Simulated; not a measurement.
# ZnSe (Stilleite) under biaxial strain, [001] free, part 2 of 3

How do the gap, the valleys and the masses of ZnSe (Stilleite) change in a film strained to its substrate, grown along [001]?

DFT r2SCAN, spin-orbit coupling, plane waves, PAW; PAW set soft_1.

So far, gap on the ground-state mesh (eV): step 2 (tight relaxation) 1.74; step 4 (band edges, strain +0 %) 1.74; step 6 (band edges, strain -0.5 %) 1.74; step 8 (band edges, strain +0.5 %) 1.71.

**10. Band edges, strain -1 %**

The input, input.yaml:

```yaml
crystal:
  lattice:
    - [0.0, 2.8051029225, 2.8660447417]
    - [2.8051029225, 0.0, 2.8660447417]
    - [2.8051029225, 2.8051029225, 0.0]
  atoms:
    - { symbol: Zn, position: [0.0, 0.0, 0.0] }
    - { symbol: Se, position: [0.75, 0.75, 0.75] }
kpoints:
  mp_grid: { grid: [6, 6, 6] }
hamiltonian:
  xc: r2scan
  pseudopotentials: { kind: paw_fr, paw: { folder: soft_1 } }
scf:
  occupations: { method: gaussian, width: 0.01 }
  n_extra_bands: 16
output:
  eigenvalues: true
  eigenstates:
    kpoints:
      - [0.0, 0.0, 0.0]
      - [0.0, 0.003571568, 0.003571568]
      - [0.003571568, 0.0, 0.003571568]
      - [0.003649162, 0.003649162, 0.0]
      - [0.00252548, 0.00252548, 0.00505096]
      - [-0.00252548, 0.00252548, 0.0]
      - [0.002580347, 0.005105827, 0.00252548]
      - [-0.002580347, -5.4867e-05, 0.00252548]
      [... 98 more points cut here ...]
magnetization:
  noncollinear: true
  spin_orbit: true
checkpoint:
  read: start.run
  write: ck
  compress: false
  write_wavefunctions: false
  write_every: 100000
```

Command:

```sh
$ dft run input.yaml --threads 4 --pin off --max-ram 9216MiB --backend cpu --events-out ev --progress --plain --runs-dir out
```

Numbers of over 12 decimals in the logs are rounded to 6 here.

The program printed:

```text
[...]
Crystal: 2 atoms, lattice volume = 45.104 Å³
Basis set: ecut = 500 eV, 1163 PW (Γ), exchange–correlation on 120×120×120 points (64 copies of the dense FFT grid, shifted against one another)
Bands: 44, of which v1, the nominal top of the filled ones, is band 28 counted from 1 (27 counted from 0)
Symmetry: 8 space group operations + 8 with time reversal
[...]
k-point 0: bands = [... 24 lower, 6.4493, 6.4493, 6.5021, 6.5021, 8.2476, 8.2476, 12.5740, 12.5740, ... 12 higher]
  k-point 1: bands = [... 24 lower, 5.9689, 5.9740, 6.2100, 6.2225, 9.4489, 9.4498, 12.7095, 12.7253, ... 12 higher]
  k-point 2: bands = [... 24 lower, 5.5199, 5.5212, 5.7692, 5.7808, 9.5603, 9.5608, 13.2546, 13.2569, ... 12 higher]
  k-point 29: bands = [... 24 lower, 4.0758, 4.0758, 4.2494, 4.2494, 9.7419, 9.7419, 10.3658, 10.3658, ... 12 higher]
[key lines of the parts left out:]
SCF converged after 3 iterations
Magnetization: |M| = 0.0000 μB,  M = (+0.0000, +0.0000, +0.0000) μB
Free energy (F): -8799.992420 eV
Fermi energy:    7.374884 eV
```

Run time: 51 s. Hardware: 4 threads of AMD EPYC (Zen 3), shared host; peak memory 0.75 GiB; 3 min of CPU time.

Principal masses from central differences at 0.008 and 0.03 1/Å; none where several bands meet, where no mass tensor could be fitted or where the gap at the point is too small for a parabola; none for the valence maximum, since another band lies close below it and the curvature changes within a few kT or between the two step lengths. Band extrema:

```
      band  point  k1  k2  k3  valleys in the zone  degeneracy  E - E_VBM (eV)  direct gap there (eV)  m1 (m_e)  m2 (m_e)  m3 (m_e)  DOS mass of one valley (m_e)  conductivity mass (m_e)  non-parabolicity (1/eV)
conduction      Γ   0   0   0                    1           2           1.746                  1.746     0.124     0.124     0.124                         0.124                    0.124                        -
   valence      Γ   0   0   0                    1           2               0                  1.746         -         -         -                             -                        -                        -
```

The gap is 1.746 eV, +7 meV against the first member of the series.

**11. Cell, strain +1 %**

The cell differs from the one that the last finished run ended in (c 3.967 → 4.047 Å, α 60.4 → 59.6°, β 60.4 → 59.6°, γ 59.3 → 60.7°; other edges change by under 0.2 %).

input.yaml, the sections that differ from step 10:

```yaml
crystal:
  lattice:
    - [0.0, 2.8617716684, 2.7998085302]
    - [2.8617716684, 0.0, 2.7998085302]
    - [2.8617716684, 2.8617716684, 0.0]
  atoms:
    - { symbol: Zn, position: [0.0, 0.0, 0.0] }
    - { symbol: Se, position: [0.75, 0.75, 0.75] }
scf:
  occupations: { method: gaussian, width: 0.02 }
output:
  forces: true
  stress: true
  eigenvalues: true
# kpoints, hamiltonian, magnetization: as in step 10
# checkpoint: removed
```

The program printed:

```text
[...]
Crystal: 2 atoms, lattice volume = 45.859 Å³
Basis set: ecut = 500 eV, 1195 PW (Γ), exchange–correlation on 120×120×120 points (64 copies of the dense FFT grid, shifted against one another)
Bands: 36, of which v1, the nominal top of the filled ones, is band 28 counted from 1 (27 counted from 0)
Symmetry: 8 space group operations + 8 with time reversal
[...]
k-point 0: bands = [... 24 lower, 6.2221, 6.2221, 6.2783, 6.2783, 7.9518, 7.9518, 12.3560, 12.3560, ... 4 higher]
  k-point 1: bands = [... 24 lower, 5.7531, 5.7573, 5.9925, 6.0047, 9.1612, 9.1623, 12.4669, 12.4821, ... 4 higher]
  k-point 2: bands = [... 24 lower, 5.3158, 5.3177, 5.5635, 5.5749, 9.2993, 9.2996, 13.0305, 13.0308, ... 4 higher]
  k-point 29: bands = [... 24 lower, 3.7577, 3.7577, 3.9266, 3.9266, 9.4135, 9.4135, 9.8573, 9.8573, ... 4 higher]
[key lines of the parts left out:]
SCF converged after 8 iterations
Magnetization: |M| = 0.0000 μB,  M = (+0.0000, +0.0000, +0.0000) μB
Free energy (F): -8799.992497 eV
Fermi energy:    7.115059 eV
P = ⅓ Tr σ = -0.5259 GPa (-5.259 kbar)
```

The job ended after 15 s (4 threads; peak memory 0.75 GiB; 52 s of CPU time).

With a free strain of -1.19 %, built into this cell, the stress on the free axis is gone.

**12. Band edges, strain +1 %**

input.yaml, the sections that differ from step 11:

```yaml
scf:
  occupations: { method: gaussian, width: 0.01 }
  n_extra_bands: 16
output:
  eigenvalues: true
  eigenstates:
    kpoints:
      - [0.0, 0.0, 0.0]
      - [0.0, 0.003643721, 0.003643721]
      - [0.003643721, 0.0, 0.003643721]
      - [0.003564827, 0.003564827, 0.0]
      - [0.0025765, 0.0025765, 0.005152999]
      - [-0.0025765, 0.0025765, 0.0]
      - [0.002520713, 0.005097213, 0.0025765]
      - [-0.002520713, 5.5786e-05, 0.0025765]
      [... 98 more points cut here ...]
checkpoint:
  read: start.run
  write: ck
  compress: false
  write_wavefunctions: false
  write_every: 100000
# crystal, kpoints, hamiltonian, magnetization: as in step 11
```

The program printed:

```text
[...]
Crystal: 2 atoms, lattice volume = 45.859 Å³
Basis set: ecut = 500 eV, 1195 PW (Γ), exchange–correlation on 120×120×120 points (64 copies of the dense FFT grid, shifted against one another)
Bands: 44, of which v1, the nominal top of the filled ones, is band 28 counted from 1 (27 counted from 0)
Symmetry: 8 space group operations + 8 with time reversal
[...]
k-point 0: bands = [... 24 lower, 6.2221, 6.2221, 6.2783, 6.2783, 7.9518, 7.9518, 12.3559, 12.3559, ... 12 higher]
  k-point 1: bands = [... 24 lower, 5.7531, 5.7573, 5.9925, 6.0047, 9.1612, 9.1623, 12.4669, 12.4821, ... 12 higher]
  k-point 2: bands = [... 24 lower, 5.3159, 5.3177, 5.5635, 5.5749, 9.2993, 9.2996, 13.0305, 13.0308, ... 12 higher]
  k-point 29: bands = [... 24 lower, 3.7577, 3.7577, 3.9267, 3.9267, 9.4135, 9.4135, 9.8573, 9.8573, ... 12 higher]
[key lines of the parts left out:]
SCF converged after 3 iterations
Magnetization: |M| = 0.0000 μB,  M = (+0.0000, +0.0000, +0.0000) μB
Free energy (F): -8799.992497 eV
Fermi energy:    7.115066 eV
```

It took 45 s on 4 threads; peak memory 0.76 GiB.

Principal masses from central differences at 0.008 and 0.03 1/Å; none where several bands meet, where no mass tensor could be fitted or where the gap at the point is too small for a parabola; none for the valence maximum, since another band lies close below it and the curvature changes within a few kT or between the two step lengths. Band extrema:

```
      band  point  k1  k2  k3  valleys in the zone  degeneracy  E - E_VBM (eV)  direct gap there (eV)  m1 (m_e)  m2 (m_e)  m3 (m_e)  DOS mass of one valley (m_e)  conductivity mass (m_e)  non-parabolicity (1/eV)
conduction      Γ   0   0   0                    1           2           1.673                  1.673     0.121     0.121     0.121                         0.121                    0.121                        -
   valence      Γ   0   0   0                    1           2               0                  1.673         -         -         -                             -                        -                        -
```

The gap is 1.673 eV, -65 meV against the first member of the series.

**13. Cell, strain -1.5 %**

The cell differs from the one that the last finished run ended in (a 4.004 → 4.012 Å, b 4.004 → 4.012 Å, c 4.047 → 3.947 Å, α 59.6 → 60.5°, β 59.6 → 60.5°, γ 60.7 → 58.9°).

input.yaml, the sections that differ from step 12:

```yaml
crystal:
  lattice:
    - [0.0, 2.790935736, 2.882345859]
    - [2.790935736, 0.0, 2.882345859]
    - [2.790935736, 2.790935736, 0.0]
  atoms:
    - { symbol: Zn, position: [0.0, 0.0, 0.0] }
    - { symbol: Se, position: [0.75, 0.75, 0.75] }
scf:
  occupations: { method: gaussian, width: 0.02 }
output:
  forces: true
  stress: true
  eigenvalues: true
# kpoints, hamiltonian, magnetization: as in step 12
# checkpoint: removed
```

The program printed:

```text
[...]
Crystal: 2 atoms, lattice volume = 44.903 Å³
Basis set: ecut = 500 eV, 1131 PW (Γ), exchange–correlation on 120×120×120 points (64 copies of the dense FFT grid, shifted against one another)
Bands: 36, of which v1, the nominal top of the filled ones, is band 28 counted from 1 (27 counted from 0)
Symmetry: 8 space group operations + 8 with time reversal
[...]
k-point 0: bands = [... 24 lower, 6.5008, 6.5008, 6.5779, 6.5779, 8.3250, 8.3250, 12.6366, 12.6366, ... 4 higher]
  k-point 1: bands = [... 24 lower, 6.0183, 6.0262, 6.2766, 6.2894, 9.5247, 9.5260, 12.7543, 12.7761, ... 4 higher]
  k-point 2: bands = [... 24 lower, 5.5594, 5.5610, 5.8413, 5.8525, 9.6251, 9.6259, 13.2828, 13.2860, ... 4 higher]
  k-point 29: bands = [... 24 lower, 4.1611, 4.1611, 4.3360, 4.3360, 9.8324, 9.8324, 10.4978, 10.4978, ... 4 higher]
[key lines of the parts left out:]
SCF converged after 8 iterations
Magnetization: |M| = 0.0000 μB,  M = (+0.0000, +0.0000, +0.0000) μB
Free energy (F): -8799.989422 eV
Fermi energy:    7.451471 eV
P = ⅓ Tr σ = 0.8506 GPa (8.506 kbar)
```

Run time: 31 s. Hardware: 4 threads; peak memory 0.74 GiB; 66 s of CPU time.

With a free strain of +1.73 %, built into this cell, the stress on the free axis is gone.

**14. Band edges, strain -1.5 %**

input.yaml, the sections that differ from step 13:

```yaml
scf:
  occupations: { method: gaussian, width: 0.01 }
  n_extra_bands: 16
output:
  eigenvalues: true
  eigenstates:
    kpoints:
      - [0.0, 0.0, 0.0]
      - [0.0, 0.00355353, 0.00355353]
      - [0.00355353, 0.0, 0.00355353]
      - [0.003669917, 0.003669917, 0.0]
      - [0.002512725, 0.002512725, 0.00502545]
      - [-0.002512725, 0.002512725, 0.0]
      - [0.002595023, 0.005107748, 0.002512725]
      - [-0.002595023, -8.2298e-05, 0.002512725]
      [... 98 more points cut here ...]
checkpoint:
  read: start.run
  write: ck
  compress: false
  write_wavefunctions: false
  write_every: 100000
# crystal, kpoints, hamiltonian, magnetization: as in step 13
```

The program printed:

```text
[...]
Crystal: 2 atoms, lattice volume = 44.903 Å³
Basis set: ecut = 500 eV, 1131 PW (Γ), exchange–correlation on 120×120×120 points (64 copies of the dense FFT grid, shifted against one another)
Bands: 44, of which v1, the nominal top of the filled ones, is band 28 counted from 1 (27 counted from 0)
Symmetry: 8 space group operations + 8 with time reversal
[...]
k-point 0: bands = [... 24 lower, 6.5008, 6.5008, 6.5779, 6.5779, 8.3250, 8.3250, 12.6366, 12.6366, ... 12 higher]
  k-point 1: bands = [... 24 lower, 6.0183, 6.0262, 6.2766, 6.2894, 9.5247, 9.5260, 12.7543, 12.7761, ... 12 higher]
  k-point 2: bands = [... 24 lower, 5.5594, 5.5610, 5.8413, 5.8525, 9.6251, 9.6259, 13.2828, 13.2860, ... 12 higher]
  k-point 29: bands = [... 24 lower, 4.1611, 4.1611, 4.3360, 4.3360, 9.8324, 9.8324, 10.4978, 10.4978, ... 12 higher]
[key lines of the parts left out:]
SCF converged after 3 iterations
Magnetization: |M| = 0.0000 μB,  M = (+0.0000, +0.0000, +0.0000) μB
Free energy (F): -8799.989422 eV
Fermi energy:    7.451473 eV
```

It took 48 s on 4 threads; peak memory 0.75 GiB.

Principal masses from central differences at 0.008 and 0.03 1/Å; none where several bands meet, where no mass tensor could be fitted or where the gap at the point is too small for a parabola. Band extrema:

```
      band  point  k1  k2  k3  valleys in the zone  degeneracy  E - E_VBM (eV)  direct gap there (eV)  m1 (m_e)  m2 (m_e)  m3 (m_e)  DOS mass of one valley (m_e)  conductivity mass (m_e)  non-parabolicity (1/eV)
conduction      Γ   0   0   0                    1           2           1.747                  1.747     0.124     0.124     0.125                         0.124                    0.124                        -
   valence      Γ   0   0   0                    1           2               0                  1.747     0.204     0.204     0.566                         0.286                    0.259                        -
```

The gap is 1.747 eV, +8 meV against the first member of the series.

**15. Cell, strain +1.5 %**

The cell differs from the one that the last finished run ended in (a 4.012 → 4.002 Å, b 4.012 → 4.002 Å, c 3.947 → 4.067 Å, α 60.5 → 59.5°, β 60.5 → 59.5°, γ 58.9 → 61.1°).

input.yaml, the sections that differ from step 14:

```yaml
crystal:
  lattice:
    - [0.0, 2.8759388548, 2.7829213933]
    - [2.8759388548, 0.0, 2.7829213933]
    - [2.8759388548, 2.8759388548, 0.0]
  atoms:
    - { symbol: Zn, position: [0.0, 0.0, 0.0] }
    - { symbol: Se, position: [0.75, 0.75, 0.75] }
scf:
  occupations: { method: gaussian, width: 0.02 }
output:
  forces: true
  stress: true
  eigenvalues: true
# kpoints, hamiltonian, magnetization: as in step 14
# checkpoint: removed
```

The program printed:

```text
[...]
Crystal: 2 atoms, lattice volume = 46.035 Å³
Basis set: ecut = 500 eV, 1187 PW (Γ), exchange–correlation on 120×120×120 points (64 copies of the dense FFT grid, shifted against one another)
Bands: 36, of which v1, the nominal top of the filled ones, is band 28 counted from 1 (27 counted from 0)
Symmetry: 8 space group operations + 8 with time reversal
[...]
k-point 0: bands = [... 24 lower, 6.1580, 6.1580, 6.2423, 6.2423, 7.8818, 7.8818, 12.3098, 12.3098, ... 4 higher]
  k-point 1: bands = [... 24 lower, 5.6962, 5.7020, 5.9492, 5.9618, 9.0936, 9.0954, 12.3940, 12.4151, ... 4 higher]
  k-point 2: bands = [... 24 lower, 5.2552, 5.2579, 5.5307, 5.5419, 9.2346, 9.2350, 12.9478, 12.9483, ... 4 higher]
  k-point 29: bands = [... 24 lower, 3.6840, 3.6840, 3.8518, 3.8518, 9.3399, 9.3399, 9.7351, 9.7351, ... 4 higher]
[key lines of the parts left out:]
SCF converged after 8 iterations
Magnetization: |M| = 0.0000 μB,  M = (+0.0000, +0.0000, +0.0000) μB
Free energy (F): -8799.989741 eV
Fermi energy:    7.062087 eV
P = ⅓ Tr σ = -0.7762 GPa (-7.762 kbar)
```

The job ended after 22 s (4 threads; peak memory 0.75 GiB; 64 s of CPU time).

With a free strain of -1.78 %, built into this cell, the stress on the free axis is gone.

**16. Band edges, strain +1.5 %**

input.yaml, the sections that differ from step 15:

```yaml
scf:
  occupations: { method: gaussian, width: 0.01 }
  n_extra_bands: 16
output:
  eigenvalues: true
  eigenstates:
    kpoints:
      - [0.0, 0.0, 0.0]
      - [0.0, 0.003661759, 0.003661759]
      - [0.003661759, 0.0, 0.003661759]
      - [0.003543326, 0.003543326, 0.0]
      - [0.002589255, 0.002589255, 0.005178509]
      - [-0.002589255, 0.002589255, 0.0]
      - [0.00250551, 0.005094764, 0.002589255]
      - [-0.00250551, 8.3745e-05, 0.002589255]
      [... 98 more points cut here ...]
checkpoint:
  read: start.run
  write: ck
  compress: false
  write_wavefunctions: false
  write_every: 100000
# crystal, kpoints, hamiltonian, magnetization: as in step 15
```

The program printed:

```text
[...]
Crystal: 2 atoms, lattice volume = 46.035 Å³
Basis set: ecut = 500 eV, 1187 PW (Γ), exchange–correlation on 120×120×120 points (64 copies of the dense FFT grid, shifted against one another)
Bands: 44, of which v1, the nominal top of the filled ones, is band 28 counted from 1 (27 counted from 0)
Symmetry: 8 space group operations + 8 with time reversal
[...]
k-point 0: bands = [... 24 lower, 6.1580, 6.1580, 6.2423, 6.2423, 7.8819, 7.8819, 12.3098, 12.3098, ... 12 higher]
  k-point 1: bands = [... 24 lower, 5.6962, 5.7020, 5.9492, 5.9618, 9.0936, 9.0954, 12.3940, 12.4151, ... 12 higher]
  k-point 2: bands = [... 24 lower, 5.2552, 5.2579, 5.5307, 5.5419, 9.2346, 9.2350, 12.9478, 12.9483, ... 12 higher]
  k-point 29: bands = [... 24 lower, 3.6840, 3.6840, 3.8518, 3.8518, 9.3400, 9.3400, 9.7351, 9.7351, ... 12 higher]
[key lines of the parts left out:]
SCF converged after 3 iterations
Magnetization: |M| = 0.0000 μB,  M = (+0.0000, +0.0000, +0.0000) μB
Free energy (F): -8799.989741 eV
Fermi energy:    7.062097 eV
```

It took 51 s on 4 threads; peak memory 0.76 GiB; 2.8 min of CPU time.

Principal masses from central differences at 0.008 and 0.03 1/Å; none where several bands meet, where no mass tensor could be fitted or where the gap at the point is too small for a parabola. Band extrema:

```
      band  point  k1  k2  k3  valleys in the zone  degeneracy  E - E_VBM (eV)  direct gap there (eV)  m1 (m_e)  m2 (m_e)  m3 (m_e)  DOS mass of one valley (m_e)  conductivity mass (m_e)  non-parabolicity (1/eV)
conduction      Γ   0   0   0                    1           2           1.639                  1.639      0.12     0.121     0.121                         0.121                    0.121                     0.62
   valence      Γ   0   0   0                    1           2               0                  1.639     0.148       0.4       0.4                         0.287                    0.255                        -
```

The gap is 1.639 eV, -99 meV against the first member of the series.

**17. Cell, strain -2 %**

The cell differs from the one that the last finished run ended in (a 4.002 → 4.014 Å, b 4.002 → 4.014 Å, c 4.067 → 3.927 Å, α 59.5 → 60.7°, β 59.5 → 60.7°, γ 61.1 → 58.6°).

input.yaml, the sections that differ from step 16:

```yaml
crystal:
  lattice:
    - [0.0, 2.7767685495, 2.8983969209]
    - [2.7767685495, 0.0, 2.8983969209]
    - [2.7767685495, 2.7767685495, 0.0]
  atoms:
    - { symbol: Zn, position: [0.0, 0.0, 0.0] }
    - { symbol: Se, position: [0.75, 0.75, 0.75] }
scf:
  occupations: { method: gaussian, width: 0.02 }
output:
  forces: true
  stress: true
  eigenvalues: true
# kpoints, hamiltonian, magnetization: as in step 16
# checkpoint: removed
```

The program printed:

```text
[...]
Crystal: 2 atoms, lattice volume = 44.696 Å³
Basis set: ecut = 500 eV, 1131 PW (Γ), exchange–correlation on 120×120×120 points (64 copies of the dense FFT grid, shifted against one another)
Bands: 36, of which v1, the nominal top of the filled ones, is band 28 counted from 1 (27 counted from 0)
Symmetry: 8 space group operations + 8 with time reversal
[...]
k-point 0: bands = [... 24 lower, 6.5575, 6.5575, 6.6567, 6.6567, 8.4047, 8.4047, 12.7032, 12.7032, ... 4 higher]
  k-point 1: bands = [... 24 lower, 6.0674, 6.0781, 6.3487, 6.3616, 9.6029, 9.6046, 12.7971, 12.8233, ... 4 higher]
  k-point 2: bands = [... 24 lower, 5.5970, 5.5990, 5.9203, 5.9311, 9.6904, 9.6915, 13.3136, 13.3176, ... 4 higher]
  k-point 29: bands = [... 24 lower, 4.2492, 4.2492, 4.4253, 4.4253, 9.9267, 9.9267, 10.6321, 10.6321, ... 4 higher]
[key lines of the parts left out:]
SCF converged after 8 iterations
Magnetization: |M| = 0.0000 μB,  M = (+0.0000, +0.0000, +0.0000) μB
Free energy (F): -8799.985138 eV
Fermi energy:    7.530694 eV
P = ⅓ Tr σ = 1.1557 GPa (11.557 kbar)
```

Run time: 28 s. Hardware: 4 threads; peak memory 0.74 GiB.

With a free strain of +2.29 %, built into this cell, the stress on the free axis is gone.

[end of part 2 of 3]

[Launcher and loader lines and one remark on files are left out of these logs.]

[Logs are printed without paths, hosts, clocks, repeated set-up lines and the standing remarks that a program may print on its own settings, such as how far it seeks lower states.]

[Hosts, paths, dates, database ids (printed as entryN), source tags and the programs' standing remarks are cut or masked in the printed files.]
